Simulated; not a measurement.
# NaNiO2: which magnetic order is lowest

Does NaNiO2 prefer parallel or opposed moments?

Program: an electronic-structure code. Level of theory: PBEsol with U = 6 eV on Ni d; plane-wave spin-polarised DFT, collinear, default PAW files, self-consistent single point. Results are calculated unless marked as measured.

The experiments to compare with:

“Ordering and Spin Waves in NaNiO2 : A Stacked Quantum Ferromagnet” (2004, arxiv:cond-mat/0409727) reports for NaNiO2, monoclinic Jahn-Teller distorted layered structure, by neutron diffraction (30 g polycrystalline, solid-state synthesis in O2): moment (ordered moment per Ni, approximate) about 1 μB [only stated as consistent with modelling of very weak magnetic Bragg peaks; no refined …].

## 1. Starting point

It takes space group C2/m (No. 12, monoclinic). Conventional cell: a = 5.330 Å, b = 2.860 Å, c = 5.590 Å, α = 90.00°, β = 110.50°, γ = 90.00°. Nearest to Na lie 6 O at 2.29 to 2.34 Å. Nearest to Ni lie 6 O at 1.95 to 2.17 Å. Nearest to O lie 3 Ni at 1.95 to 2.17 Å and 3 Na at 2.29 to 2.34 Å. Farther neighbours and most contacts between anions are not listed.

## 2. Order 1, typed as ferro +

The first start has every moment pointing the same way.

Input file input.yaml:

```yaml
crystal:
  lattice:
    - [2.665, -1.43, 0.0]
    - [2.665, 1.43, 0.0]
    - [-1.9576592612, 0.0, 5.2359975379]
  atoms:
    - { symbol: Na, position: [0.5, 0.5, 0.5] }
    - { symbol: Ni, position: [0.0, 0.0, 0.0], spin: 2.0 }
    - { symbol: O, position: [0.278, 0.278, 0.795] }
    - { symbol: O, position: [0.722, 0.722, 0.205] }
magnetization:
  spin_polarized: true
kpoints:
  mp_grid: { grid: [12, 12, 6] }
hamiltonian:
  xc: pbesol
  hubbard: { sites: [{ species: Ni, l: d, u_eff: 6.0 }] }
scf:
  occupations: { method: fermi_dirac, width: 0.05 }
checkpoint:
  write: ground.run
  compress: false
  write_wavefunctions: false
  write_every: 100000
```

On the command line:

```bash
> dft run input.yaml --threads 4 --pin off --max-ram 8192MiB --backend cpu --events-out ev --progress --plain --runs-dir out
```

Numbers of over 12 decimals in the logs are rounded to 6 here.

Log:

```text
Na: projections on atomic orbitals take those of the free atom [He] 2s2 2p6 3s1, of charge +0.00 (hamiltonian.pseudopotentials.projection_atoms); the dataset's partial waves leave at most 1.8e-8 of an orbital's norm unspanned inside its sphere
Ni: projections on atomic orbitals take those of the free atom [Ne] 3s2 3p6 3d8 4s2, of charge +0.00 (hamiltonian.pseudopotentials.projection_atoms); the dataset's partial waves leave at most 1.6e-6 of an orbital's norm unspanned inside its sphere
O: projections on atomic orbitals take those of the free atom [He] 2s2 2p4, of charge +0.00 (hamiltonian.pseudopotentials.projection_atoms); the dataset's partial waves leave at most 1.9e-8 of an orbital's norm unspanned inside its sphere
Engine: dft, aarch64-unknown-linux-gnu
Pseudopotentials: kind: paw
Pseudopotential: Na, paw, valence charge 9, recommended cutoff 420 eV (normal), Na.paw
Pseudopotential: Ni, paw, valence charge 18, recommended cutoff 420 eV (normal), Ni.paw
Pseudopotential: O, paw, valence charge 6, recommended cutoff 420 eV (normal), O.paw
Functional definition: PBEsol
  exchange = pbesol_x
  correlation = pbesol_c
Crystal: 4 atoms, lattice volume = 39.908 Å³
Basis set: ecut = 420 eV, 775 PW (Γ)
Bands: 25, of which v1, the nominal top of the filled ones, is band 20 counted from 1 (19 counted from 0)
Symmetry: 4 space group operations
Space group: C2/m (ITA 12), of the structure as read, at distance tolerance 3.4e-5 Å
Magnetic group: BNS 12.58 (UNI 65), of the structure as read, at distance tolerance 3.4e-5 Å
k-points: 242 of 864
Non-local potential: Na, projectors of the file, l = 0: 3, l = 1: 2, l = 2: 1
Non-local potential: Ni, projectors of the file, l = 0: 3, l = 1: 2, l = 2: 3, l = 3: 1
Non-local potential: O, projectors of the file, l = 0: 2, l = 1: 2, l = 2: 1
PAW form: soft (Blöchl's): semilocal exchange-correlation on the pseudo side does not see the compensation charge
PAW frozen core: Na, regenerated for the run's functional, and the local potential with it (the file was generated under x = pbe(κ = 0.804, μ = 0.219515), c = pbe(β = 0.066725))
PAW frozen core: Ni, regenerated for the run's functional, and the local potential with it (the file was generated under x = pbe(κ = 0.804, μ = 0.219515), c = pbe(β = 0.066725))
PAW frozen core: O, regenerated for the run's functional, and the local potential with it (the file was generated under x = pbe(κ = 0.804, μ = 0.219515), c = pbe(β = 0.066725))
PAW one-centre angular grid: Na, 110 points (default); XC on 64 Gauss nodes
PAW one-centre angular grid: Ni, 590 points (default); XC on 64 Gauss nodes
PAW one-centre angular grid: O, 110 points (default); XC on 64 Gauss nodes
Initial density: superposition of atomic densities (chi_scale 0.1, normalization cell, long waves kept (reshape's long-wave potential 0.10 eV rms))
Starting moments: Σ|m| = 2 μB on 1 of 4 sites
Initial wavefunctions: pseudopotential atomic-orbital guess
Functional: x = pbesol(κ = 0.804, μ = 0.123457), c = pbesol(β = 0.046)
SCF iter   1: F=—  HF=-8401.909054 eV  |F-HF|=—  |Δ(HF+E_count)|=         —  Δρ=2.60e-1 (↑7.69e-2 ↓2.60e-1)  dr2=3.13e1  dr2_m=4.00e0  M=0.916 μB ∫|m|=0.929 μB  β_m=0.30  ethr=3.10e-3  ⟨swp⟩=5.2  Hψ=46650  notcnv=0
preconditioner: auto → Kerker (q_TF=auto, 2.718 Å⁻¹)  [metal: Δε(μ)=0.004 eV  Ē_g=17.821 eV  σ=0.050 eV  W_gap=0.02  n_scr=16 (ndim 8)  ℏωp=31.7 eV  f_vac=0.000  D(μ)=2.58/eV (n_scr^D=28)]
spin=Collinear: Kerker preconditioning applied to the charge; magnetization (m = ρ↑ − ρ↓) channel mixes plain (no charge-response kernel on spin).
SCF iter   2: F=—  HF=-8398.635641 eV  |F-HF|=—  |Δ(HF+E_count)|=    3.27e0  Δρ=5.77e-2 (↑5.77e-2 ↓5.34e-2)  dr2=1.97e0  dr2_m=1.93e-1  M=1.400 μB ∫|m|=1.458 μB  β_m=0.30  ethr=3.10e-3  ⟨swp⟩=3.3  Hψ=31027  notcnv=0  defer=70
SCF iter   3: F=—  HF=-8398.914058 eV  |F-HF|=—  |Δ(HF+E_count)|=   2.78e-1  Δρ=4.60e-2 (↑3.91e-2 ↓4.60e-2)  dr2=6.69e-1  dr2_m=3.44e-1  M=1.000 μB ∫|m|=1.240 μB  β_m=0.30  ethr=3.10e-3  ⟨swp⟩=2.7  Hψ=24150  notcnv=0  defer=259
SCF iter   4: F=—  HF=-8399.236945 eV  |F-HF|=—  |Δ(HF+E_count)|=   3.23e-1  Δρ=2.34e-2 (↑2.01e-2 ↓2.34e-2)  dr2=1.50e-1  dr2_m=1.40e-1  M=1.000 μB ∫|m|=1.302 μB  β_m=1.00  ethr=1.71e-3  ⟨swp⟩=2.7  Hψ=27534  notcnv=0  defer=297
SCF iter   5: F=—  HF=-8399.471831 eV  |F-HF|=—  |Δ(HF+E_count)|=   2.35e-1  Δρ=1.90e-2 (↑1.30e-2 ↓1.90e-2)  dr2=4.50e-1  dr2_m=7.72e-3  M=1.000 μB ∫|m|=1.364 μB  β_m=1.00  ethr=3.86e-4  ⟨swp⟩=2.6  Hψ=23854  notcnv=0  defer=297
SCF iter   6: F=—  HF=-8399.587523 eV  |F-HF|=—  |Δ(HF+E_count)|=   1.16e-1  Δρ=6.30e-3 (↑6.30e-3 ↓5.64e-3)  dr2=6.68e-2  dr2_m=4.78e-4  M=1.000 μB ∫|m|=1.380 μB  β_m=1.00  ethr=3.86e-4  ⟨swp⟩=2.9  Hψ=20637  notcnv=0  defer=312
SCF iter   7: F=—  HF=-8399.654068 eV  |F-HF|=—  |Δ(HF+E_count)|=   6.65e-2  Δρ=3.39e-3 (↑2.61e-3 ↓3.39e-3)  dr2=2.54e-2  dr2_m=2.82e-4  M=1.000 μB ∫|m|=1.391 μB  β_m=0.30  ethr=1.71e-4  ⟨swp⟩=2.2  Hψ=21408  notcnv=0  defer=322
Mixer restart at iter 7: flushing history
spin-set hold released at iteration 7 (site moments contracting): the magnetisation degrees of freedom join the quasi-Newton model from the next iteration; the mixer history was flushed
SCF iter   8: F=—  HF=-8399.700093 eV  |F-HF|=—  |Δ(HF+E_count)|=   4.60e-2  Δρ=3.29e-3 (↑1.90e-3 ↓3.29e-3)  dr2=2.13e-2  dr2_m=8.02e-4  M=1.000 μB ∫|m|=1.403 μB  β_m=0.65  ethr=6.51e-5  ⟨swp⟩=1.9  Hψ=12846  notcnv=0  defer=320
SCF iter   9: F=—  HF=-8399.754226 eV  |F-HF|=—  |Δ(HF+E_count)|=   5.41e-2  Δρ=3.24e-3 (↑1.51e-3 ↓3.24e-3)  dr2=1.18e-2  dr2_m=1.42e-3  M=1.000 μB ∫|m|=1.448 μB  β_m=0.82  ethr=5.47e-5  ⟨swp⟩=2.1  Hψ=19269  notcnv=0  defer=319
[...]
SCF iter  11: F=—  HF=-8399.752818 eV  |F-HF|=—  |Δ(HF+E_count)|=   4.01e-3  Δρ=1.32e-3 (↑1.32e-3 ↓5.85e-4)  dr2=1.64e-3  dr2_m=1.60e-4  M=1.000 μB ∫|m|=1.472 μB  β_m=0.80  ethr=3.02e-5  ⟨swp⟩=2.0  Hψ=22938  notcnv=0  defer=319
SCF iter  12: F=—  HF=-8399.752723 eV  |F-HF|=—  |Δ(HF+E_count)|=   9.50e-5  Δρ=9.51e-4 (↑9.51e-4 ↓6.52e-4)  dr2=7.50e-4  dr2_m=5.55e-5  M=1.000 μB ∫|m|=1.485 μB  β_m=0.90  ethr=4.20e-6  ⟨swp⟩=2.0  Hψ=14385  notcnv=0  defer=319
SCF iter  13: F=—  HF=-8399.752708 eV  |F-HF|=—  |Δ(HF+E_count)|=   1.48e-5  Δρ=6.55e-4 (↑3.16e-4 ↓6.55e-4)  dr2=2.74e-4  dr2_m=1.19e-5  M=1.000 μB ∫|m|=1.494 μB  β_m=0.95  ethr=1.92e-6  ⟨swp⟩=2.0  Hψ=16650  notcnv=0  defer=319
SCF iter  14: F=—  HF=-8399.752726 eV  |F-HF|=—  |Δ(HF+E_count)|=   1.76e-5  Δρ=3.91e-4 (↑2.35e-4 ↓3.91e-4)  dr2=9.03e-5  dr2_m=3.56e-6  M=1.000 μB ∫|m|=1.497 μB  β_m=0.88  ethr=7.03e-7  ⟨swp⟩=2.3  Hψ=18788  notcnv=0  defer=319
SCF iter  15: F=—  HF=-8399.752715 eV  |F-HF|=—  |Δ(HF+E_count)|=   1.02e-5  Δρ=9.95e-5 (↑9.95e-5 ↓3.38e-5)  dr2=3.85e-6  dr2_m=1.06e-6  M=1.000 μB ∫|m|=1.500 μB  β_m=0.94  ethr=2.31e-7  ⟨swp⟩=2.0  Hψ=16456  notcnv=0  defer=319
SCF iter  16: F=—  HF=-8399.752718 eV  |F-HF|=—  |Δ(HF+E_count)|=   2.33e-6  Δρ=6.86e-5 (↑6.86e-5 ↓2.17e-5)  dr2=3.11e-6  dr2_m=3.50e-7  M=1.000 μB ∫|m|=1.502 μB  β_m=0.97  ethr=9.88e-9  ⟨swp⟩=2.4  Hψ=18972  notcnv=0  defer=319
SCF iter  17: F=—  HF=-8399.752718 eV  |F-HF|=—  |Δ(HF+E_count)|=   3.86e-7  Δρ=3.17e-5 (↑1.12e-5 ↓3.17e-5)  dr2=4.73e-7  dr2_m=9.99e-8  M=1.000 μB ∫|m|=1.503 μB  β_m=0.97  ethr=7.99e-9  ⟨swp⟩=2.5  Hψ=18574  notcnv=0  defer=319
iter 18 met the thresholds in force, and the SCF goes on: an eigenvalue changes by 1.30 meV, over its tolerance of 0.50 meV (output.eigenvalues, Limitations)
SCF iter  18: F=-8399.752718 eV  HF=-8399.752718 eV  |F-HF|=4.77e-8  |Δ(HF+E_count)|=   6.19e-8  Δρ=1.28e-5 (↑6.69e-6 ↓1.28e-5)  dr2=9.65e-8  dr2_m=7.08e-9  M=1.000 μB ∫|m|=1.503 μB  β_m=0.99  ethr=2.56e-10  ⟨swp⟩=1.4  Hψ=33575  notcnv=0
SCF iter  19: F=-8399.752718 eV  HF=-8399.752718 eV  |F-HF|=1.68e-9  |Δ(HF+E_count)|=   1.22e-8  Δρ=2.94e-6 (↑1.97e-6 ↓2.94e-6)  dr2=6.67e-9  dr2_m=4.64e-10  M=1.000 μB ∫|m|=1.503 μB  ethr=2.47e-10  ⟨swp⟩=1.0  Hψ=32238  notcnv=0
SCF 1 converged in 19 iterations: F = -8399.752718 eV  dr2 = 6.67e-9
  greatest PAW one-centre occupation: 1.001 electrons in one spin orbital (limit 2), on the Ni atom at site 1 (counted from 0), in its partial waves of l = 1
SCF converged after 19 iterations
an eigenvalue changed by more than its tolerance at an iteration that met the thresholds in force, so the SCF went on 1 time: the last check found none over its tolerance
Magnetization: 1.0000 μB (20.0000 up, 19.0000 down)
Absolute magnetization: 1.5101 μB (∫|ρ↑−ρ↓|, with the PAW one-centre terms)
Spin contamination: 0.1615 ħ² per cell (⟨S²⟩ above its minimum at these occupations)
Per-site moments (μB) at R_I (Å): [(0.000988668, 0.945011), (1.148702, 0.805007), (-0.090981, 0.805007), (-0.090981, 0.805007)]
Free energy (F): -8399.752718 eV
Harris-Foulkes:  -8399.752718 eV  (|F-HF|=1.68e-9)
Internal energy: -8399.749544 eV  (E = F + TS)
E sigma→0 (E₀):  -8399.751131 eV
Entropy (-TS):   -0.003175 eV (-0.794 meV/atom)
Fermi energy:    8.804444 eV
--- Per-component energies (eV) ---
  E_band       = -611.519677
  E_kinetic    = 744.769162
  E_local      = -6192.040576  (includes V_loc(G=0)·N_el)
  E_nonlocal   = 848.124838
  E_hartree    = 2488.030673
  E_xc         = -267.211527
  E_vxc        = -344.206182  (∫ρ·V_xc dr)
  E_hubbard    = 1.833643  (on-site DFT+U / exact-exchange correction)
  E_vhub       = -21.005147  (the Hubbard potential's part of the band-sum identity)
  E_paw        = -2147.762294  (= ΣΔE_a)
  E_vpaw       = -623.224548  (= ΣTr[D̂ρ^β])
  E_aug_tail   = 0.005088  (compensation charges beyond the density's cutoff)
  E_ewald      = -3875.821109
  E_core_change = 0.322558  (= ΣΔE_core)
  E_smearing   = -0.003175  (= −TS)
  E_closure    = -0.000000  (closes the sum)
  Σ components = -8399.752718   (vs F -8399.752718, Δ=0.00e0)
Occupation matrices written to <dir>
```

Run time: 14 s. Hardware: 4 threads of Arm Neoverse V2, shared host; peak memory 0.67 GiB.

Reading the cycles: dr2 is the Hartree energy of the density residual (eV), the measure of convergence; HF is the Harris–Foulkes estimate of the energy, which meets the free energy F at convergence.

Site moment by atom:

| atom | site moment (μB) |
| --- | --- |
| Na1 | 0.00 |
| Ni2 | 1.15 |
| O3 | -0.09 |
| O4 | -0.09 |

The run ends ferromagnetic, with moments up to 1.15 μB.

## 3. Start 2: antiferro q=(0,1/2,0) +−

Wavevectors q are in fractions of the reciprocal vectors of the first cell as typed.

Now an order with opposed moments, at the same cutoff and smearing.

To compare like with like, the orbital state of the lowest run so far is carried over.

The cell is doubled to 8 atoms to hold this order.

Input file input.yaml:

```yaml
crystal:
  lattice:
    - [2.665, -1.43, 0.0]
    - [5.33, 2.86, 0.0]
    - [-1.9576592612, 0.0, 5.2359975379]
  atoms:
    - { symbol: Na, position: [0.5, 0.25, 0.5] }
    - { symbol: Na, position: [0.5, 0.75, 0.5] }
    - { symbol: Ni, position: [0.0, 0.0, 0.0], spin: 2.0 }
    - { symbol: Ni, position: [0.0, 0.5, 0.0], spin: -2.0 }
    - { symbol: O, position: [0.278, 0.139, 0.795] }
    - { symbol: O, position: [0.278, 0.639, 0.795] }
    - { symbol: O, position: [0.722, 0.361, 0.205] }
    - { symbol: O, position: [0.722, 0.861, 0.205] }
magnetization:
  spin_polarized: true
kpoints:
  mp_grid: { grid: [12, 6, 6] }
hamiltonian:
  xc: pbesol
  hubbard:
    occupation_matrices:
      a1_more:
        matrix:
          - [0.9975, -0.0013, 0.0, -0.0003, 0.0]
          - [-0.0013, 0.9918, 0.0, -0.004, 0.0]
          - [0.0, 0.0, 0.8031, 0.0, 0.1278]
          - [-0.0003, -0.004, 0.0, 0.9945, 0.0]
          - [0.0, 0.0, 0.1278, 0.0, 0.9137]
      a1_less:
        matrix:
          - [0.9949, 0.0311, 0.0, 0.0251, 0.0]
          - [0.0311, 0.5145, 0.0, -0.3858, 0.0]
          - [0.0, 0.0, 0.5563, 0.0, 0.3176]
          - [0.0251, -0.3858, 0.0, 0.6891, 0.0]
          - [0.0, 0.0, 0.3176, 0.0, 0.7683]
    sites:
      - { site: 2, l: d, u_eff: 6.0, starting_ns: [{ spin: up, occupation_matrix: a1_more }, { spin: down, occupation_matrix: a1_less }] }
      - { site: 3, l: d, u_eff: 6.0, starting_ns: [{ spin: up, occupation_matrix: a1_less }, { spin: down, occupation_matrix: a1_more }] }
scf:
  occupations: { method: fermi_dirac, width: 0.05 }
  lower_state_search: "off"
checkpoint:
  write: ground.run
  compress: false
  write_wavefunctions: false
  write_every: 100000
```

Log:

```text
[...]
Crystal: 8 atoms, lattice volume = 79.816 Å³
Basis set: ecut = 420 eV, 1561 PW (Γ)
Bands: 50, of which v1, the nominal top of the filled ones, is band 39 counted from 1 (38 counted from 0)
Symmetry: 2 space group operations
[...]
k-points: 220 of 432
[...]
Starting moments: Σ|m| = 4 μB on 2 of 8 sites
Starting magnetic order: antiferromagnet; a translation exchanges its spin sublattices: spin-degenerate at every k-point
[...]
the translation (0, 0.5, 0) carries every atom to within crystal.symmetry.tolerance of an atom of its element with the starting moment reversed, but both spin channels are solved: the dense FFT box has an odd point count along it
SCF iter   1: F=—  HF=-16804.317016 eV  |F-HF|=—  |Δ(HF+E_count)|=         —  Δρ=1.47e-1 (↑1.47e-1 ↓1.47e-1)  dr2=3.59e1  dr2_m=4.29e0  M=-0.000 μB ∫|m|=2.110 μB  β_m=0.30  ethr=3.10e-3  ⟨swp⟩=5.9  Hψ=75759  notcnv=0  defer=43
[...]
SCF iter   2: F=—  HF=-16800.048737 eV  |F-HF|=—  |Δ(HF+E_count)|=    4.27e0  Δρ=6.11e-2 (↑6.11e-2 ↓6.11e-2)  dr2=3.53e0  dr2_m=1.01e0  M=0.000 μB ∫|m|=2.804 μB  β_m=0.30  ethr=3.10e-3  ⟨swp⟩=3.4  Hψ=49968  notcnv=0  defer=1170
[...]
spin=Collinear: Resta preconditioning applied to the charge; magnetization (m = ρ↑ − ρ↓) channel mixes plain (no charge-response kernel on spin).
SCF iter   3: F=—  HF=-16799.599123 eV  |F-HF|=—  |Δ(HF+E_count)|=   4.50e-1  Δρ=3.79e-2 (↑3.79e-2 ↓3.79e-2)  dr2=1.22e0  dr2_m=4.73e-1  M=-0.000 μB ∫|m|=2.804 μB  β_m=0.30  ethr=3.10e-3  ⟨swp⟩=2.8  Hψ=37259  notcnv=0  defer=1662
[...]
SCF iter  21: F=-16799.484531 eV  HF=-16799.484531 eV  |F-HF|=1.09e-8  |Δ(HF+E_count)|=   9.08e-9  Δρ=2.62e-6 (↑2.45e-6 ↓2.62e-6)  dr2=1.33e-8  dr2_m=4.55e-10  M=0.000 μB ∫|m|=2.849 μB  ethr=7.50e-11  ⟨swp⟩=1.0  Hψ=52780  notcnv=0
SCF 1 converged in 21 iterations: F = -16799.484531 eV  dr2 = 1.33e-8
[...]
SCF converged after 21 iterations
Magnetization: 0.0000 μB (39.0000 up, 39.0000 down)
Absolute magnetization: 2.8644 μB (∫|ρ↑−ρ↓|, with the PAW one-centre terms)
[...]
Per-site moments (μB) at R_I (Å): [(-3.2183964435876505e-8, 0.945011), (-3.218396422693389e-8, 0.945011), (1.103737, 0.805007), (-1.103735, 0.805007), (0.063469, 0.805007), (-0.063469, 0.805007), (-0.063469, 0.805007), (0.063469, 0.805007)]
Free energy (F): -16799.484531 eV
[...]
Internal energy: -16799.481279 eV  (E = F + TS)
E sigma→0 (E₀):  -16799.482905 eV
Entropy (-TS):   -0.003252 eV (-0.406 meV/atom)
Fermi energy:    8.789307 eV
[...]
--- Specified on-site occupations, and those of the state reported ---
  electrons in the specified blocks: 16.4474 specified, 16.4519 found
  site 2 (l=d) ↑: largest change of an orbital's occupation 0.0285; electrons 4.7006 specified, 4.6789 found; spectral distance 0.0266
  site 3 (l=d) ↓: largest change of an orbital's occupation 0.0285; electrons 4.7006 specified, 4.6789 found; spectral distance 0.0266
[...]
Occupation matrices written to <dir>
```

Wall time 52 s (4 threads); peak memory 1.5 GiB.

Site moment by atom:

| atom | site moment (μB) |
| --- | --- |
| Na1 | 0.00 |
| Na2 | 0.00 |
| Ni3 | 1.10 |
| Ni4 | -1.10 |
| O5 | 0.06 |
| O6 | -0.06 |
| O7 | -0.06 |
| O8 | 0.06 |

The run ends antiferromagnetic, with moments up to 1.10 μB, 2.61 meV an atom above the first run in free energy.

## 4. Start 3: antiferro q=(0,0,1/2) +−

The density is converged from the given moments; the state reached depends on that start.

The shells start from the occupation matrices of the lowest run so far, in the hope that the orders share one orbital state.

The cell is doubled to 8 atoms to hold this order.

This run holds the same structure in another cell (b 6.049 → 3.024 Å, c 5.590 → 11.180 Å).

input.yaml, the sections that differ from step 3:

```yaml
crystal:
  lattice:
    - [2.665, -1.43, 0.0]
    - [2.665, 1.43, 0.0]
    - [-3.9153185224, 0.0, 10.4719950758]
  atoms:
    - { symbol: Na, position: [0.5, 0.5, 0.25] }
    - { symbol: Na, position: [0.5, 0.5, 0.75] }
    - { symbol: Ni, position: [0.0, 0.0, 0.0], spin: 2.0 }
    - { symbol: Ni, position: [0.0, 0.0, 0.5], spin: -2.0 }
    - { symbol: O, position: [0.278, 0.278, 0.3975] }
    - { symbol: O, position: [0.278, 0.278, 0.8975] }
    - { symbol: O, position: [0.722, 0.722, 0.1025] }
    - { symbol: O, position: [0.722, 0.722, 0.6025] }
kpoints:
  mp_grid: { grid: [12, 12, 3] }
# magnetization, hamiltonian, scf, checkpoint: as in step 3
```

Log:

```text
[...]
Crystal: 8 atoms, lattice volume = 79.816 Å³
Basis set: ecut = 420 eV, 1543 PW (Γ)
Bands: 50, of which v1, the nominal top of the filled ones, is band 39 counted from 1 (38 counted from 0)
Symmetry: 4 space group operations
[...]
k-points: 121 of 432
[...]
Starting moments: Σ|m| = 4 μB on 2 of 8 sites
[...]
Free energy (F): -16799.499960 eV
[...]
Internal energy: -16799.494650 eV  (E = F + TS)
E sigma→0 (E₀):  -16799.497305 eV
Entropy (-TS):   -0.005311 eV (-0.664 meV/atom)
Fermi energy:    8.832751 eV
[...]
--- Specified on-site occupations, and those of the state reported ---
  electrons in the specified blocks: 16.4474 specified, 16.4483 found
[...]
Occupation matrices written to <dir>
[key lines of the parts left out:]
SCF converged after 17 iterations
Magnetization: -0.0000 μB (39.0000 up, 39.0000 down)
```

The job ended after 25 s (4 threads; peak memory 1 GiB; 99 s of CPU time).

Site moment by atom:

| atom | site moment (μB) |
| --- | --- |
| Na1 | 0.00 |
| Na2 | 0.00 |
| Ni3 | 1.14 |
| Ni4 | -1.14 |
| O5 | 0.09 |
| O6 | -0.09 |
| O7 | -0.09 |
| O8 | 0.09 |

The run ends antiferromagnetic, with moments up to 1.14 μB, 0.685 meV an atom above the first run in free energy.

## 5. Run 4 (antiferro q=(1/2,1/2,0) +−)

A self-consistent run from these starting moments shows which magnetic state they lead to.

To compare like with like, the orbital state of the lowest run so far is carried over.

This order needs a doubled cell of 8 atoms.

This run holds the same structure in another cell (a 3.024 → 6.049 Å, b 3.024 → 5.330 Å, c 11.180 → 5.590 Å, α 108.0 → 110.5°, γ 56.4 → 28.2°).

input.yaml, the sections that differ from step 4:

```yaml
crystal:
  lattice:
    - [5.33, -2.86, 0.0]
    - [5.33, 0.0, 0.0]
    - [-1.9576592612, 0.0, 5.2359975379]
  atoms:
    - { symbol: Na, position: [0.0, 0.5, 0.5] }
    - { symbol: Na, position: [0.5, 0.5, 0.5] }
    - { symbol: Ni, position: [0.0, 0.0, 0.0], spin: 2.0 }
    - { symbol: Ni, position: [0.5, 0.0, 0.0], spin: -2.0 }
    - { symbol: O, position: [0.0, 0.278, 0.795] }
    - { symbol: O, position: [0.5, 0.278, 0.795] }
    - { symbol: O, position: [0.0, 0.722, 0.205] }
    - { symbol: O, position: [0.5, 0.722, 0.205] }
kpoints:
  mp_grid: { grid: [6, 12, 6] }
# magnetization, hamiltonian, scf, checkpoint: as in step 4
```

Log:

```text
[...]
Free energy (F): -16799.511446 eV
[...]
Internal energy: -16799.509274 eV  (E = F + TS)
E sigma→0 (E₀):  -16799.510360 eV
Entropy (-TS):   -0.002172 eV (-0.272 meV/atom)
Fermi energy:    8.737839 eV
[...]
--- Specified on-site occupations, and those of the state reported ---
  electrons in the specified blocks: 16.4474 specified, 16.4476 found
[...]
Occupation matrices written to <dir>
[key lines of the parts left out:]
SCF converged after 19 iterations
Magnetization: 0.0000 μB (39.0000 up, 39.0000 down)
```

The job ended after 16 s (4 threads; peak memory 0.99 GiB).

The run ends antiferromagnetic, with moments up to 1.15 μB, 0.751 meV an atom below the first run in free energy.

(Continued in part 2 of 2.)

[Logs and program files are shortened in this print: banners, set-up blocks, solver, clock and traceback lines can be left out without a mark of their own.]

[Logs are printed without paths, hosts, clocks, repeated set-up lines and the standing remarks that a program may print on its own settings, such as how far it seeks lower states.]

[Hosts, paths, dates, database ids (printed as entryN), source tags and the programs' standing remarks are cut or masked in the printed files.]

[Where a cell is said to come from a database of computed structures, the database is the Materials Project.]
